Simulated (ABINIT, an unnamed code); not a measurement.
## ZnSe (Stilleite): third-order response

Aim: Raman and infrared lines of ZnSe (Stilleite).

Main program and level: ABINIT 10.8.3; DFT LDA, scalar-relativistic, plane waves, PseudoDojo norm-conserving pseudopotentials.

Most raw output is cut from this account.

## Step 1: Starting point

It takes space group F-43m (No. 216, cubic). The conventional cell has a = 5.668 Å, b = 5.668 Å, c = 5.668 Å, α = 90.00°, β = 90.00°, γ = 90.00°. Nearest to Zn lie 4 Se at 2.45 Å. Nearest to Se lie 4 Zn at 2.45 Å. Farther neighbours and most contacts between anions are not listed.

Structure file:

```cif
data_structure
_symmetry_space_group_name_H-M 'F-43m'
_symmetry_Int_Tables_number 216
_cell_length_a 5.6676
_cell_length_b 5.6676
_cell_length_c 5.6676
_cell_angle_alpha 90.000
_cell_angle_beta 90.000
_cell_angle_gamma 90.000
_cell_volume 182.05
loop_
_atom_site_label
_atom_site_type_symbol
_atom_site_symmetry_multiplicity
_atom_site_Wyckoff_symbol
_atom_site_fract_x
_atom_site_fract_y
_atom_site_fract_z
_atom_site_occupancy
Zn1 Zn 4 a 0.00000 0.00000 0.00000 1
Se1 Se 4 d 0.25000 0.25000 0.75000 1
```

## Step 2: A first look

A first run with smearing and empty bands tells whether the crystal has a gap, which decides between fixed occupations and smearing later on.

probe.abi reads:

```
# ground state
tolvrs 1.0d-08
prtden 1
prtwf 1

# basis, mesh and filling
ecut 39.0
ngkpt 6 6 6
nshiftk 1
shiftk 0.0 0.0 0.0
istwfk *1
occopt 7
tsmear 0.005
nband 26
nstep 100
diemac 9.0
prtebands 0
prtgsr 0

# cell and atoms
acell 3*1.0 Angstrom
rprim 
    0.0 2.8338 2.8338
    2.8338 0.0 2.8338
    2.8338 2.8338 0.0
ntypat 2
znucl 30 34
natom 2
typat 1 2
xred 
    0.0 0.0 0.0
    0.25 0.25 0.25
pp_dirpath "./pseudo"
pseudos "Zn.upf, Se.upf"
```

Started as:

```
OMP_NUM_THREADS=1 mpirun -n 16 abinit probe.abi > probe.log
```

On 16 MPI ranks of Arm Neoverse V2, shared host.

Read from the output:

| Property | Result |
| --- | --- |
| volume per atom | 22.76 Å³ |
| pressure | -3.877 GPa |
| gap on the k-mesh | 1.028 eV |

A gap of 1.0 eV opens on this mesh, so the crystal is taken as an insulator; the printed pressure holds the stress of the finite basis too.

## Step 3: Relaxation

The harmonic expansion needs vanishing forces, and a free crystal bears no stress, so cell and atoms are brought to rest. Stress is more sensitive to the basis than forces are: the last 3 Ha under the cutoff are smoothed with ecutsm, and the cutoff is raised above that of the later runs.

relax.abi reads:

```
# relaxation
ionmov 2
optcell 2
dilatmx 1.08
ntime 40
tolmxf 1.0d-05
tolvrs 1.0d-14
prtwf 0
prtden 0
chksymtnons 0

# basis, mesh and filling
ecut 48.0
ecutsm 3.0
ngkpt 8 8 8
nshiftk 1
shiftk 0.0 0.0 0.0
istwfk *1
occopt 1
nband 18
nstep 100
diemac 9.0
prtebands 0
prtgsr 0

# cell and atoms
acell 3*1.0 Angstrom
rprim 
    0.0 2.8338 2.8338
    2.8338 0.0 2.8338
    2.8338 2.8338 0.0
ntypat 2
znucl 30 34
natom 2
typat 1 2
xred 
    0.0 0.0 0.0
    0.25 0.25 0.25
pp_dirpath "./pseudo"
pseudos "Zn.upf, Se.upf"
```

Started as:

```
OMP_NUM_THREADS=1 mpirun -n 16 abinit relax.abi > relax.log
```

Hardware: 16 MPI ranks.

Relaxation path:

```
step  energy less that of the first step (eV)  largest force (eV/Å)  volume (Å³)
   1                                   0.0000                0.0000        45.51
   2                                  -0.0093                0.0000        45.04
   3                                  -0.0267                0.0000        42.97
   4                                  -0.0268                0.0000        43.13
   5                                  -0.0268                0.0000        43.12
```

```
conventional cell, symmetrised  before  after  change
                         a (Å)   5.668  5.567  -1.8 %
                         b (Å)   5.668  5.567  -1.8 %
                         c (Å)   5.668  5.567  -1.8 %
              volume (Å³/atom)   22.76  21.56  -5.3 %
```

Final coordinates:

```
Zn Se
1.0
     0.00000    2.78331    2.78331
     2.78331    0.00000    2.78331
     2.78331    2.78331    0.00000
Zn Se
1 1
Direct
  0.00000 0.00000 0.00000
  0.25000 0.25000 0.25000
```

Read from the output:

```
volume per atom : 21.56 Å³
pressure        : -8.92e-5 GPa
```

The volume changes by -5.3 % in this run and stands -5.3 % from the first cell.

## Step 4: Self-consistent run for the response

First-order wavefunctions inherit every error of the ground state, hence the very tight tolvrs. The mesh is shifted off Γ, since shifted meshes converge sums over the zone faster.

gs.abi reads:

```
# ground state
tolvrs 1.0d-16
prtden 1
prtwf 1

# basis, mesh and filling
ecut 39.0
ngkpt 6 6 6
nshiftk 4
shiftk 
    0.5 0.5 0.5
    0.5 0.0 0.0
    0.0 0.5 0.0
    0.0 0.0 0.5
istwfk *1
occopt 1
nband 18
nstep 100
diemac 9.0
prtebands 0
prtgsr 0

# cell and atoms
acell 3*1.0 Angstrom
rprim 
    0.0 2.783308478 2.783308478
    2.783308478 0.0 2.783308478
    2.783308478 2.783308478 0.0
ntypat 2
znucl 30 34
natom 2
typat 1 2
xred 
    0.0 0.0 0.0
    0.25 0.25 0.25
pp_dirpath "./pseudo"
pseudos "Zn.upf, Se.upf"
```

Started as:

```
OMP_NUM_THREADS=1 mpirun -n 16 abinit gs.abi > gs.log
```

Numbers from this step:

* pressure: -0.4959 GPa

The cell stands at -0.50 GPa: the relaxation ran with a smoothed and higher cutoff and on another k mesh.

## Step 5: The gap at rest

Empty bands on the ground state's density check that the gap assumed so far is there in this cell.

gap.abi reads:

```
# empty bands on the ground state's density
iscf -2
getden_filepath "gso_DEN"
tolwfr 1.0d-12
nbdbuf 2
prtwf 0

# basis, mesh and filling
ecut 39.0
ngkpt 8 8 8
nshiftk 1
shiftk 0.0 0.0 0.0
istwfk *1
occopt 1
nband 22
nstep 100
diemac 9.0
prtebands 0
prtgsr 0

# cell and atoms
acell 3*1.0 Angstrom
rprim 
    0.0 2.783308478 2.783308478
    2.783308478 0.0 2.783308478
    2.783308478 2.783308478 0.0
ntypat 2
znucl 30 34
natom 2
typat 1 2
xred 
    0.0 0.0 0.0
    0.25 0.25 0.25
pp_dirpath "./pseudo"
pseudos "Zn.upf, Se.upf"
```

Started as:

```
OMP_NUM_THREADS=1 mpirun -n 16 abinit gap.abi > gap.log
```

Numbers from this step:

* gap on the k-mesh: 1.250 eV

In this cell the gap on the mesh is 1.3 eV, direct, so fixed occupations hold.

## Step 6: Zone-centre response

The derivative of the wavefunctions by k comes first, since the response to a field is built on it; then the field and the displacements that symmetry doesn't supply are solved at q = 0. By the 2n+1 theorem the first-order wavefunctions also give third derivatives: Raman tensors and the non-linear susceptibility.

It reads the wavefunctions written in step 4.

dfpt_gamma.abi reads:

```
ndtset 3

# common to the responses
getwfk_filepath "gso_WFK"
kptopt 2
nqpt 1
qpt 0.0 0.0 0.0
asr 0
chneut 0

# d/dk
rfelfd1 2
rfdir1 1 1 1
iscf1 -3
tolwfr1 1.0d-20

# displacements, field
rfphon2 1
rfatpol2 1 2
rfdir2 1 1 1
rfelfd2 3
getddk2 1
tolvrs2 1.0d-10
prepanl2 1
prtden2 1

# third order
optdriver3 5
getden_filepath3 "gso_DEN"
get1den3 2
get1wf3 2
getddk3 1
d3e_pert1_elfd3 1
d3e_pert1_phon3 1
d3e_pert1_atpol3 1 2
d3e_pert1_dir3 1 1 1
d3e_pert2_elfd3 1
d3e_pert2_dir3 1 1 1
d3e_pert3_elfd3 1
d3e_pert3_dir3 1 1 1
usepead3 1
tolvrs3 1.0d-10

# basis, mesh and filling
ecut 39.0
ngkpt 6 6 6
nshiftk 4
shiftk 
    0.5 0.5 0.5
    0.5 0.0 0.0
    0.0 0.5 0.0
    0.0 0.0 0.5
istwfk *1
occopt 1
nband 18
nstep 100
diemac 9.0
prtebands 0
prtgsr 0

# cell and atoms
acell 3*1.0 Angstrom
rprim 
    0.0 2.783308478 2.783308478
    2.783308478 0.0 2.783308478
    2.783308478 2.783308478 0.0
ntypat 2
znucl 30 34
natom 2
typat 1 2
xred 
    0.0 0.0 0.0
    0.25 0.25 0.25
pp_dirpath "./pseudo"
pseudos "Zn.upf, Se.upf"
```

Started as:

```
OMP_NUM_THREADS=1 mpirun -n 16 abinit dfpt_gamma.abi > dfpt_gamma.log
```

Numbers from this step:

```
miss of the charge sum rule                                       : 2.18e-4 e
largest acoustic frequency at the zone centre before the sum rule : 3.23 cm⁻¹
highest optical zone-centre mode (no LO-TO term)                  : 218.7 cm⁻¹
lowest optical zone-centre mode                                   : 218.7 cm⁻¹
mean high-frequency dielectric constant                           : 7.515
largest Born charge in size (third of the trace)                  : 1.968 e
```

Born charge (rows field, columns displacement), before the sum rule (e), principal values of the symmetric part by kind of site:

```
atom  atoms with these values    low  middle   high   mean
 Zn1                        1   1.97    1.97   1.97   1.97
 Se2                        1  -1.97   -1.97  -1.97  -1.97
```

In full for Zn1:

```
1.97 0.00 0.00
0.00 1.97 0.00
0.00 0.00 1.97
```

High-frequency dielectric tensor:

```
7.51 0.00 0.00
0.00 7.51 0.00
0.00 0.00 7.51
```

The acoustic modes at Γ come out as far as 3.2 cm⁻¹ from zero, where they should vanish, a small numerical error; the Born charges miss their sum rule by 2.2e-4 e, which is good.

## Step 7: Zone-centre analysis

anaddb reads the merged derivatives, imposes the acoustic sum rule and charge neutrality, and adds the LO-TO term along chosen directions.

anaddb.abi reads:

```
ddb_filepath "gamma_DDB"
output_file "anaddb.abo"
outdata_prefix "anaddb"
asr 1
chneut 1
enunit 2
eivec 1
nph1l 1
qph1l 0.0 0.0 0.0 1.0
dieflag 1
nph2l 3
qph2l 
    1.0 0.0 0.0 0.0
    0.0 0.0 1.0 0.0
    1.0 1.0 1.0 0.0
nlflag 1
ramansr 1
alphon 1
prtmbm 1
```

mrgddb.in reads:

```
gamma_DDB
merged
3
dfpt_gammao_DS2_DDB
dfpt_gammao_DS3_DDB
gso_DDB
```

Started as:

```
mrgddb < mrgddb.in > mrgddb.log
OMP_NUM_THREADS=1 anaddb anaddb.abi > anaddb.log
```

Numbers from this step:

* mean static dielectric constant: 10.10
* highest mode moved by the LO-TO term: 253.5 cm⁻¹

No LO-TO term; unit eigenvectors of the mass-weighted matrix, from anaddb's displacements. The modes at Γ (shares of kinetic energy by element, %):

```
mode  frequency (cm⁻¹)  symmetry  Zn %  Se %
   1               0.0  acoustic    45    55
   2               0.0  acoustic    45    55
   3               0.0  acoustic    45    55
   4             218.7        T2    55    45
   5             218.7        T2    55    45
   6             218.7        T2    55    45
```

Displacements in mode 5 (218.7 cm⁻¹), the largest set to 1:
```
Zn1  0.00  1.00  0.00
Se2  0.00 -0.83  0.00
```

Trace of the oscillator strength, degenerate modes summed. Lines of the infrared spectrum (strongest = 100):

```
position (cm⁻¹)  lines merged  IR intensity, relative
            219             3                     100
```

From anaddb's Raman susceptibilities, degenerate modes summed; transverse modes, the longitudinal lines of polar modes are not listed. Raman lines, with heights relative to the strongest:

```
position (cm⁻¹)  lines merged  Raman activity (Å⁴/amu), powder, relative
            219             3                                        100
```

Static dielectric tensor (ions relaxed, fixed cell):

```
10.10  0.00  0.00
 0.00 10.10  0.00
 0.00  0.00 10.10
```

Non-linear optical d (pm/V). Tensor:

```
field along  xx  yy  zz     yz     xz     xy
          x   0   0   0  27.43      0      0
          y   0   0   0      0  27.43      0
          z   0   0   0      0      0  27.43
```

The rule moves no optical mode by more than 0.1 cm⁻¹.

## Step 8: Cross-check with the unnamed code

The same cell, potentials and cutoff go through another code, on another k mesh. Its k mesh is centred on Γ.

This step: DFT LDA, scalar-relativistic, plane waves, PseudoDojo norm-conserving pseudopotentials (unnamed code).

input.yaml reads:

```yaml
crystal:
  lattice:
    - [0.0, 2.7833084777, 2.7833084777]
    - [2.7833084777, 0.0, 2.7833084777]
    - [2.7833084777, 2.7833084777, 0.0]
  atoms:
    - { symbol: Zn, position: [0.0, 0.0, 0.0] }
    - { symbol: Se, position: [0.25, 0.25, 0.25] }
kpoints:
  mp_grid: { grid: [8, 8, 8] }
hamiltonian:
  xc: lda
  pseudopotentials: { kind: nc, accuracy: standard }
scf:
  occupations: { method: fixed }
output:
  eigenvalues: true
basis:
  ecutwfc: 1061.244
phonons:
  method: dfpt
  dielectric: true
  rigid_motions: translations
  raman: true
```

Started as:

```
dft run input.yaml --threads 16 --pin off --max-ram 32768MiB --backend cpu --events-out ev --progress --plain --runs-dir out
```

Elapsed: 70 s, on 16 threads; peak memory 3.6 GiB; 17 min of CPU time.

Numbers from this step:

| Property | Result |
| --- | --- |
| gap on the k-mesh | 1.249 eV |
| sum-rule residual before enforcement | 4.46e-4 eV/Å² |
| miss of the charge sum rule | 6.43e-4 e |
| estimated error of the dielectric tensor | 0.01979 |
| estimated error of the Born charges | 0.02119 e |
| mean high-frequency dielectric constant | 7.523 |
| largest Born charge in size (third of the trace) | 1.967 e |
| mean static dielectric constant | 10.11 |
| highest mode moved by the LO-TO term | 253.4 cm⁻¹ |

Transverse modes. Lines of the infrared spectrum (strongest = 100):

```
position (cm⁻¹)  label  IR intensity ((D/Å)²/amu), degenerate modes summed, relative
            219     T2                                                           100
```

Activity x (w_L - w)^4 (n + 1)/w, 532 nm, 300 K. Lines of the Raman spectrum (strongest = 100):

```
position (cm⁻¹)  label  Stokes intensity, strongest 100
            219     T2                              100
```

The log warns that the force constants on this k mesh are to be taken as unconverged.

## Step 9: The two compared: ABINIT PseudoDojo and the unnamed code, PseudoDojo

Numbers from this step:

```yaml
root_mean_square_difference: 0.01 cm⁻¹
largest_difference: 0.01 cm⁻¹
```

Frequencies side by side, by row:

```
q (reciprocal lattice)  mode  ABINIT PseudoDojo (cm⁻¹)  unnamed, PseudoDojo (cm⁻¹)
                 0 0 0     1                         0                          0
                 0 0 0     2                         0                          0
                 0 0 0     3                         0                          0
                 0 0 0     4                     218.7                      218.7
                 0 0 0     5                     218.7                      218.7
                 0 0 0     6                     218.7                      218.7
```

The two runs side by side. Further quantities:

```
                                                                               quantity  ABINIT PseudoDojo  unnamed, PseudoDojo
                                                                                mean ε∞              7.515               7.523
largest Born charge in size (e; the first before, the second after the charge sum rule)              1.968               1.967
                                                       summed IR intensity ((D/Å)²/amu)              7.494                7.49
                                                         summed Raman activity (Å⁴/amu)               0.66                 1.6
```

At the zone centre the largest difference (acoustic modes at Γ apart) is 0.005 % of the highest mode; the summed Raman activity differs by 59 %.

## Step 10: What came out

```
space group after relaxation                                           : F-43m
volume per atom                                                        : 21.6 Å³
highest optical zone-centre mode (no LO-TO term)                       : 218.7 cm⁻¹
highest mode moved by the LO-TO term                                   : 253.5 cm⁻¹
mean high-frequency dielectric constant                                : 7.51
largest Born charge in size (third of the trace)                       : 1.97 e
mean static dielectric constant                                        : 10.1
imaginary optical modes at the zone centre (no q mesh in this session) : none
largest difference from the unnamed code, PseudoDojo                             : 0.01 cm⁻¹
```

**Reading.** The largest Raman activity of ZnSe (Stilleite) lies at 219 cm⁻¹ and the strongest infrared line at 219 cm⁻¹ (transverse modes). At the LDA level the optical modes of ZnSe (Stilleite) at the zone centre (no LO-TO term) lie at 219 cm⁻¹. The base run prints -0.50 GPa, mostly the error of a finite basis; the relaxation, with a smoothed and higher cutoff, had brought the cell to rest. Along the directions run, the highest mode that the macroscopic field moves lies at 254 cm⁻¹. Lattice motion raises the mean dielectric constant from 7.515 to 10.10. The Raman intensities rest on static tensors of the transverse modes; green light lies near or above this gap, where resonance changes them. The Born charge of Se is -1.968 e against a formal charge of -2, close to the ionic value. The Lyddane-Sachs-Teller relation holds: (ωLO/ωTO)² is 1.34 and ε₀/ε∞ is 1.34. ABINIT PseudoDojo and the unnamed code, PseudoDojo agree to 0.01 cm⁻¹ (0.005 % of the highest mode compared) on all solved modes but the acoustic ones at Γ, without the LO-TO term. These are harmonic frequencies at zero temperature: anharmonic shifts and linewidths and thermal expansion are left out. The unnamed code warns that the cutoff lies 9 % under the one recommended for these files; agreement at one cutoff is not convergence. The unnamed code's log warns that force constants on this k mesh are to be taken as unconverged. The relaxed cell is 5 % smaller in volume than the measured one, and all results belong to that cell.

[Host names and launcher messages were left out of these logs when they were recorded.]

[Logs are printed without paths, hosts, clocks, repeated set-up lines and the standing remarks that a program may print on its own settings, such as how far it seeks lower states.]

[Hosts, paths, dates, database ids (printed as entryN), source tags and the programs' standing remarks are cut or masked in the printed files.]
